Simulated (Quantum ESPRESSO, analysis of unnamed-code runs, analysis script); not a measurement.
# How much does a low cutoff cost V_O in HfO2 (P2_1/c)? (Quantum ESPRESSO)

Aim: the levels and formation energies of V_O in HfO2 (P2_1/c), first at a low plane-wave cutoff, which gives cheap structures, then at a higher one. The model is a cell of 48 host atoms with 1 O taken out.

Calculated with Quantum ESPRESSO 7.5; two cutoffs on one cell.

## (1) Set-up

The cell holds 47 atoms: 16 Hf and 31 O. Its edges and angles: a = 9.502 Å, b = 8.496 Å, c = 9.502 Å, α = 110.9°, β = 113.6°, γ = 108.3°. It derives from HfO2 (space group P2_1/c). Nearest the centre at fractional (0.619, 0.464, 0.603): Hf15 at 2.15 Å, Hf10 at 2.16 Å, Hf8 at 2.24 Å, Hf3 at 2.24 Å, O43 at 2.53 Å, O24 at 2.58 Å, O17 at 2.65 Å, O20 at 2.65 Å.

As a file:

```
CELL_PARAMETERS angstrom
-6.00261 5.20140 5.21503
4.23856 -5.20140 5.21242
6.00261 5.20140 -5.21503
ATOMIC_POSITIONS crystal
Hf 0.08231 0.49208 0.86673
Hf 0.08231 0.99208 0.36673
Hf 0.58231 0.49208 0.36673
Hf 0.58231 0.99208 0.86673
Hf 0.37466 0.25792 0.84024
Hf 0.37466 0.75792 0.34024
Hf 0.87466 0.25792 0.34024
Hf 0.87466 0.75792 0.84024
Hf 0.41769 0.00792 0.13327
Hf 0.41769 0.50792 0.63327
Hf 0.91769 0.00792 0.63327
Hf 0.91769 0.50792 0.13327
Hf 0.12534 0.24208 0.15976
Hf 0.12534 0.74208 0.65976
Hf 0.62534 0.24208 0.65976
Hf 0.62534 0.74208 0.15976
O 0.36066 0.21381 0.59522
O 0.36066 0.71381 0.09522
O 0.86066 0.21381 0.09522
O 0.86066 0.71381 0.59522
O 0.38142 0.03619 0.89686
O 0.38142 0.53619 0.39686
O 0.88142 0.03619 0.39686
O 0.88142 0.53619 0.89686
O 0.13934 0.28619 0.40478
O 0.13934 0.78619 0.90478
O 0.63934 0.28619 0.90478
O 0.63934 0.78619 0.40478
O 0.11858 0.46381 0.10314
O 0.11858 0.96381 0.60314
O 0.61858 0.96381 0.10314
O 0.33915 0.20696 0.20207
O 0.33915 0.70696 0.70207
O 0.83915 0.20696 0.70207
O 0.83915 0.70696 0.20207
O 0.49510 0.04304 0.38218
O 0.49510 0.54304 0.88218
O 0.99510 0.04304 0.88218
O 0.99510 0.54304 0.38218
O 0.16085 0.29304 0.79793
O 0.16085 0.79304 0.29793
O 0.66085 0.29304 0.29793
O 0.66085 0.79304 0.79793
O 0.00490 0.45696 0.61782
O 0.00490 0.95696 0.11782
O 0.50490 0.45696 0.11782
O 0.50490 0.95696 0.61782
```

The host's dielectric constants go in as inputs: (4.94, 4.96, 4.66) along x, y and z for the electrons alone, principal values (14.54, 17.99, 19.97) with the ions, from a response run on this crystal (DFPT, PBEsol, ph.x of Quantum ESPRESSO) at that run's own cell.

The relaxed host is scaled by +0.7 % along all axes; the dielectric constants are those of the unstrained host.

The cell's shortest repeat is 8.5 Å.

## (2) The charge states at 27 Ry

Each charge needs its own total energy at its own relaxed structure. The first state starts from small random displacements of the atoms near the defect, and the others from the structure of a charge already relaxed. A uniform background keeps charged cells neutral.

Method: Quantum ESPRESSO plane-wave DFT, PBEsol, GBRV 1.5 PBEsol potentials. One state in full; the table below says how the others differ.

Contents of pw.in:

```
&CONTROL
  calculation = 'relax'
  prefix = 'pwscf'
  outdir = './tmp'
  pseudo_dir = './pseudo'
  tprnfor = .true.
  disk_io = 'low'
  nstep = 70
  forc_conv_thr = 0.0019
  etot_conv_thr = 0.0001
/
&SYSTEM
  ibrav = 0
  nat = 47
  ntyp = 2
  ecutwfc = 27
  ecutrho = 216
  nbnd = 192
  occupations = 'fixed'
  tot_charge = 2
  nosym = .true.
/
&ELECTRONS
  conv_thr = 5d-08
  electron_maxstep = 100
  mixing_beta = 0.5
/
&IONS
  ion_dynamics = 'bfgs'
/
ATOMIC_SPECIES
Hf   178.4900 hf_pbesol_v1.uspp.F.UPF
O     15.9990 o_pbesol_v1.2.uspp.F.UPF
CELL_PARAMETERS angstrom
  -6.0026073563    5.2014032910    5.2150252821
   4.2385616863   -5.2014032910    5.2124220303
   6.0026073563    5.2014032910   -5.2150252821
ATOMIC_POSITIONS crystal
Hf     0.0823126695    0.4920751789    0.8667303341
Hf     0.0823126695    0.9920751789    0.3667303341
Hf     0.5847450613    0.4949668209    0.3733843726
[... 4 atom lines left out ...]
Hf     0.8724656182    0.7533081643    0.8337592696
[... 1 atom line left out ...]
Hf     0.4118058206    0.5013609855    0.6285023015
[... 4 atom lines left out ...]
Hf     0.6219047274    0.2347415911    0.6569502807
[... 1 atom line left out ...]
O      0.3548284353    0.2134900608    0.5920337307
[... 2 atom lines left out ...]
O      0.8591335879    0.7085825523    0.5893123153
[... 1 atom line left out ...]
O      0.3843650482    0.5433498011    0.4016912056
[... 1 atom line left out ...]
O      0.8879375045    0.5406818980    0.8995385985
[... 7 atom lines left out ...]
O      0.3359788084    0.2006332886    0.1960101038
[... 3 atom lines left out ...]
O      0.4907397755    0.0418489269    0.3839217573
[... 5 atom lines left out ...]
O      0.6584622511    0.2975203358    0.2980944762
O      0.6589370640    0.7979526575    0.7989300934
[... 3 atom lines left out ...]
O      0.5048968935    0.9569642502    0.6178183947
K_POINTS crystal
1
0.25 0.25 0.25 1.0
```

Contents of pp_potential.in:

```
&INPUTPP
  prefix = 'pwscf'
  outdir = './tmp'
  filplot = 'potential.dat'
  plot_num = 11
/
&PLOT
  nfile = 1
  filepp(1) = 'potential.dat'
  iflag = 3
  output_format = 6
  fileout = 'potential.cube'
/
```

Started as:

```
$ OMP_NUM_THREADS=1 mpirun -n 8 pw.x -in pw.in > pw.out
$ OMP_NUM_THREADS=1 mpirun -n 8 pp.x -in pp_potential.in > pp_potential.out
```

Log:

```text
[shortened: banners, details of potentials and solvers, and blank lines are left out]
     one sub-group per band group will be used
     scalapack distributed-memory algorithm (size of sub-group:  2*  2 procs)
     bravais-lattice index     =            0
     lattice parameter (alat)  =      17.9556  a.u.
     unit-cell volume          =    3748.2279 (a.u.)^3
     number of atoms/cell      =           47
     number of atomic types    =            2
     number of electrons       =       376.00
     number of Kohn-Sham states=          192
     kinetic-energy cutoff     =      27.0000  Ry
     charge density cutoff     =     216.0000  Ry
     scf convergence threshold =      5.0E-08
     mixing beta               =       0.5000
     number of iterations used =            8  plain     mixing
     energy convergence thresh.=      1.0E-04
     force convergence thresh. =      1.9E-03
     Exchange-correlation= SLA  PW   PSX  PSC
                           (   1   4  10   8   0   0   0)
[...]
total energy              =   -3544.39697089 Ry
     estimated scf accuracy    <          6.3E-10 Ry
     iteration #  8     ecut=    27.00 Ry     beta= 0.50
[...]
k = 0.4640 0.4567 0.5341 (  8872 PWs)   bands (ev):
   -50.1048 -49.8845 -49.8818 -49.8778 -49.8744 -49.8641 -49.8491 -49.8405
[...]
highest occupied, lowest unoccupied level (ev):    10.1500   13.8617
!    total energy              =   -3544.39697089 Ry
     estimated scf accuracy    <          5.4E-11 Ry
[...]
convergence has been achieved in   8 iterations
     Forces acting on atoms (cartesian axes, Ry/au):
     atom    1 type  1   force =    -0.00039865    0.00115410    0.00003388
[...]
Total force =     0.006206     Total SCF correction =     0.000018
[...]
bfgs converged in  14 scf cycles and  13 bfgs steps
[...]
End of BFGS Geometry Optimization
     Final energy             =   -3544.3969708890 Ry
[...]
ATOMIC_POSITIONS (crystal)
Hf               0.0793293397        0.4887856841        0.8621986181
[...]
JOB DONE.
```

Wall time 3.1 min (8 MPI ranks of Intel Xeon 6975P-C (Granite Rapids), shared host); peak memory 2 GiB.

The runs, on 8 MPI ranks of Intel Xeon 6975P-C (Granite Rapids), shared host:

| charge | moment held (μB) | k-points | occupations | outcome | force calls | largest force component (eV/Å) | time |
| --- | --- | --- | --- | --- | --- | --- | --- |
| +2 | no spin | one point at (¼, ¼, ¼) | fixed | converged | 14 | 0.037 | 3.1 min |
| 0 | no spin | one point at (¼, ¼, ¼) | fixed | converged | 13 | 0.039 | 3 min |
| +1 | 1 | one point at (¼, ¼, ¼) | fixed | converged | 9 | 0.036 | 3.8 min |

## (3) The charge states at 40 Ry

Each charge needs its own total energy at its own relaxed structure. These runs start from structures relaxed at a lower cutoff in the same cell. A uniform background keeps charged cells neutral.

Method: Quantum ESPRESSO plane-wave DFT, PBEsol, GBRV 1.5 PBEsol potentials. One state in full; the table below says how the others differ.

Contents of pw.in:

```
&CONTROL
  calculation = 'relax'
  prefix = 'pwscf'
  outdir = './tmp'
  pseudo_dir = './pseudo'
  tprnfor = .true.
  disk_io = 'low'
  nstep = 70
  forc_conv_thr = 0.00097
  etot_conv_thr = 0.0001
/
&SYSTEM
  ibrav = 0
  nat = 47
  ntyp = 2
  ecutwfc = 40
  ecutrho = 324
  nbnd = 192
  occupations = 'fixed'
  tot_charge = 2
  nosym = .true.
/
&ELECTRONS
  conv_thr = 5d-08
  electron_maxstep = 100
  mixing_beta = 0.5
/
&IONS
  ion_dynamics = 'bfgs'
/
ATOMIC_SPECIES
Hf   178.4900 hf_pbesol_v1.uspp.F.UPF
O     15.9990 o_pbesol_v1.2.uspp.F.UPF
CELL_PARAMETERS angstrom
  -6.0026073563    5.2014032910    5.2150252821
   4.2385616863   -5.2014032910    5.2124220303
   6.0026073563    5.2014032910   -5.2150252821
ATOMIC_POSITIONS crystal
Hf     0.0793293397    0.4887856841    0.8621986181
Hf     0.0849066639    0.9951151551    0.3709072178
Hf     0.5786312625    0.4912421386    0.3480524881
[... 4 atom lines left out ...]
Hf     0.8957135718    0.7815721294    0.8608194423
[... 1 atom line left out ...]
Hf     0.4010486644    0.5146238785    0.6380285012
[... 4 atom lines left out ...]
Hf     0.6220401773    0.2162078892    0.6610911333
[... 1 atom line left out ...]
O      0.3746551310    0.2255666937    0.5952757744
[... 2 atom lines left out ...]
O      0.8510073805    0.7051215859    0.5970583015
[... 1 atom line left out ...]
O      0.3859188478    0.5334822776    0.3991395402
[... 1 atom line left out ...]
O      0.8493512918    0.5207916282    0.8565219936
[... 7 atom lines left out ...]
O      0.3443685032    0.2128592045    0.2077786964
[... 3 atom lines left out ...]
O      0.4944774936    0.0441245924    0.3853445896
[... 5 atom lines left out ...]
O      0.6616196469    0.2950727132    0.3029597507
O      0.6538237760    0.7600475249    0.7777574047
[... 3 atom lines left out ...]
O      0.5098777339    0.9452250424    0.6205767560
K_POINTS crystal
1
0.25 0.25 0.25 1.0
```

pp_potential.in is that of step 2.

Log:

```text
[shortened: banners, details of potentials and solvers, and blank lines are left out]
[banner, memory and clock lines left out]
     one sub-group per band group will be used
     bravais-lattice index     =            0
     lattice parameter (alat)  =      17.9556  a.u.
     unit-cell volume          =    3748.2279 (a.u.)^3
     number of atoms/cell      =           47
     number of atomic types    =            2
     number of electrons       =       376.00
     number of Kohn-Sham states=          192
     kinetic-energy cutoff     =      40.0000  Ry
     charge density cutoff     =     324.0000  Ry
     scf convergence threshold =      5.0E-08
     mixing beta               =       0.5000
     number of iterations used =            8  plain     mixing
     energy convergence thresh.=      1.0E-04
     force convergence thresh. =      9.7E-04
     Exchange-correlation= SLA  PW   PSX  PSC
                           (   1   4  10   8   0   0   0)
     nstep                     =           70
[...]
energy             new  =   -3545.2965769494 Ry
     CASE: energy            _new < energy            _old
     new trust radius        =       0.0075139521 bohr
[...]
ATOMIC_POSITIONS (crystal)
[...]
Self-consistent Calculation
[...]
k = 0.4640 0.4567 0.5341 ( 16018 PWs)   bands (ev):
   -50.0970 -49.8780 -49.8761 -49.8689 -49.8586 -49.8525 -49.8405 -49.8355
[...]
highest occupied, lowest unoccupied level (ev):    10.1472   13.8393
!    total energy              =   -3545.29660591 Ry
[...]
convergence has been achieved in   8 iterations
     Forces acting on atoms (cartesian axes, Ry/au):
     atom    1 type  1   force =     0.00037993   -0.00048437    0.00000456
[...]
Total force =     0.003634     Total SCF correction =     0.000026
[...]
bfgs converged in   7 scf cycles and   6 bfgs steps
[...]
End of BFGS Geometry Optimization
     Final energy             =   -3545.2966059111 Ry
[...]
ATOMIC_POSITIONS (crystal)
Hf               0.0795361724        0.4886563114        0.8623104942
```

The job ended after 2.5 min (8 MPI ranks; peak memory 3.2 GiB; 19 min of CPU time).

The runs, on 8 MPI ranks of Intel Xeon 6975P-C (Granite Rapids), shared host:

| charge | moment held (μB) | k-points | occupations | outcome | force calls | largest force component (eV/Å) | time |
| --- | --- | --- | --- | --- | --- | --- | --- |
| +2 | no spin | one point at (¼, ¼, ¼) | fixed | converged | 7 | 0.021 | 2.5 min |
| 0 | no spin | one point at (¼, ¼, ¼) | fixed | converged | 4 | 0.023 | 80 s |
| +1 | 1 | one point at (¼, ¼, ¼) | fixed | converged | 4 | 0.020 | 2.6 min |

## (4) Corrections

A charged cell interacts with its periodic copies and the background. The energy of a point charge, screened by the host's static dielectric constant, removes the leading part. The potential at far atoms (Gaussian weight of 0.7 Å), less the host's and less the model's, gives a shift, which enters times the charge. Each cutoff has its own host run, band edges and elemental references.

The cutoff of 27 Ry, by state, in eV:

| charge | moment (μB) | energy over the host, electrons at the valence top | point-charge term | shift at far sites | its spread | correction |
| --- | --- | --- | --- | --- | --- | --- |
| +2 | 0 | 437.651 | 0.580 | -0.244 | 0.145 | 0.091 |
| 0 | 0 | 442.708 | 0.000 | -0.167 | 0.015 | 0.000 |
| +1 | 1 | 440.153 | 0.145 | -0.189 | 0.073 | -0.044 |

The cutoff of 40 Ry, by state, in eV:

| charge | moment (μB) | energy over the host, electrons at the valence top | point-charge term | shift at far sites | its spread | correction |
| --- | --- | --- | --- | --- | --- | --- |
| +2 | 0 | 438.031 | 0.580 | -0.245 | 0.143 | 0.091 |
| 0 | 0 | 443.071 | 0.000 | -0.165 | 0.017 | 0.000 |
| +1 | 1 | 440.527 | 0.145 | -0.188 | 0.072 | -0.043 |

## (5) Side by side

Gap and levels in eV, each from its own valence top; in brackets without the correction:

| cutoff | gap | (+2/+1) | (+1/0) |
| --- | --- | --- | --- |
| 27 Ry | 3.988 | 2.367 (2.502) | 2.598 (2.554) |
| 40 Ry | 3.983 | 2.362 (2.496) | 2.588 (2.544) |

Formation energies in eV, Fermi level at the valence top, the exchanged atoms taken from or given to their elements:

| charge | 27 Ry | 40 Ry | difference |
| --- | --- | --- | --- |
| +2 | 1.686 | 1.672 | -0.014 |
| +1 | 4.053 | 4.034 | -0.019 |
| 0 | 6.651 | 6.621 | -0.030 |

## (6) Outcome

| Property | Result |
| --- | --- |
| difference in the gap | 0.005 eV |
| largest difference in a level | 0.010 eV |
| largest difference in a formation energy | 0.030 eV |

What this shows: The corrected levels differ by at most 0.010 eV, at (+1/0), the gaps by 0.005 eV and the formation energies by 0.030 eV. The cutoff of 27 Ry gives (+2/+1) at 2.37 and (+1/0) at 2.60 eV above the valence top, in a gap of 3.99 eV (charges 0 to +2 were run). The cutoff of 40 Ry gives (+2/+1) at 2.36 and (+1/0) at 2.59 eV above the valence top, in a gap of 3.98 eV (charges 0 to +2 were run). From the first structures the second relaxations gained at most 0.004 eV. The remarks that follow take the numbers of the cutoff of 40 Ry. The cell is strained by 0.70 % along each axis, and the dielectric constants are those of the unstrained crystal. The potential shift scatters over the far sites; times the charge that is up to 0.29 eV, a measure of how far the corrections hold. Under Hf-rich conditions the lowest formation energy of the charges run is negative for Fermi levels from 0.00 to 1.90 eV. The elemental reference is the O2 molecule, taken at 0 K, with no correction of the binding and no zero-point energy. Core time for the states listed: 79 min with the cutoff of 27 Ry, the first from displaced ideal sites and the others chained to it, 51 min with the cutoff of 40 Ry from relaxed ones, on shared hosts. Two cutoffs alone don't show that the higher one is converged. Keep in mind: one k-point off the zone centre stands for the whole zone; periodic copies of the defect are only 8.5 Å apart; the host was not tested for a distortion of lower energy; PBEsol makes the gap too small and tends to spread out bound carriers; spin–orbit coupling, which can matter with heavy atoms, is left out.

[Logs are printed without paths, hosts, clocks, repeated set-up lines and the standing remarks that a program may print on its own settings, such as how far it seeks lower states.]

[Hosts, paths, dates, database ids (printed as entryN), source tags and the programs' standing remarks are cut or masked in the printed files.]

[Where a table of states has a column of steps, it counts the stored structures, which are thinned; the runs took as many ionic steps or more.]

[For some hosts the program warned that the k-mesh of the response run may be too coarse for force constants and the static dielectric constant; such warnings are not shown here.]
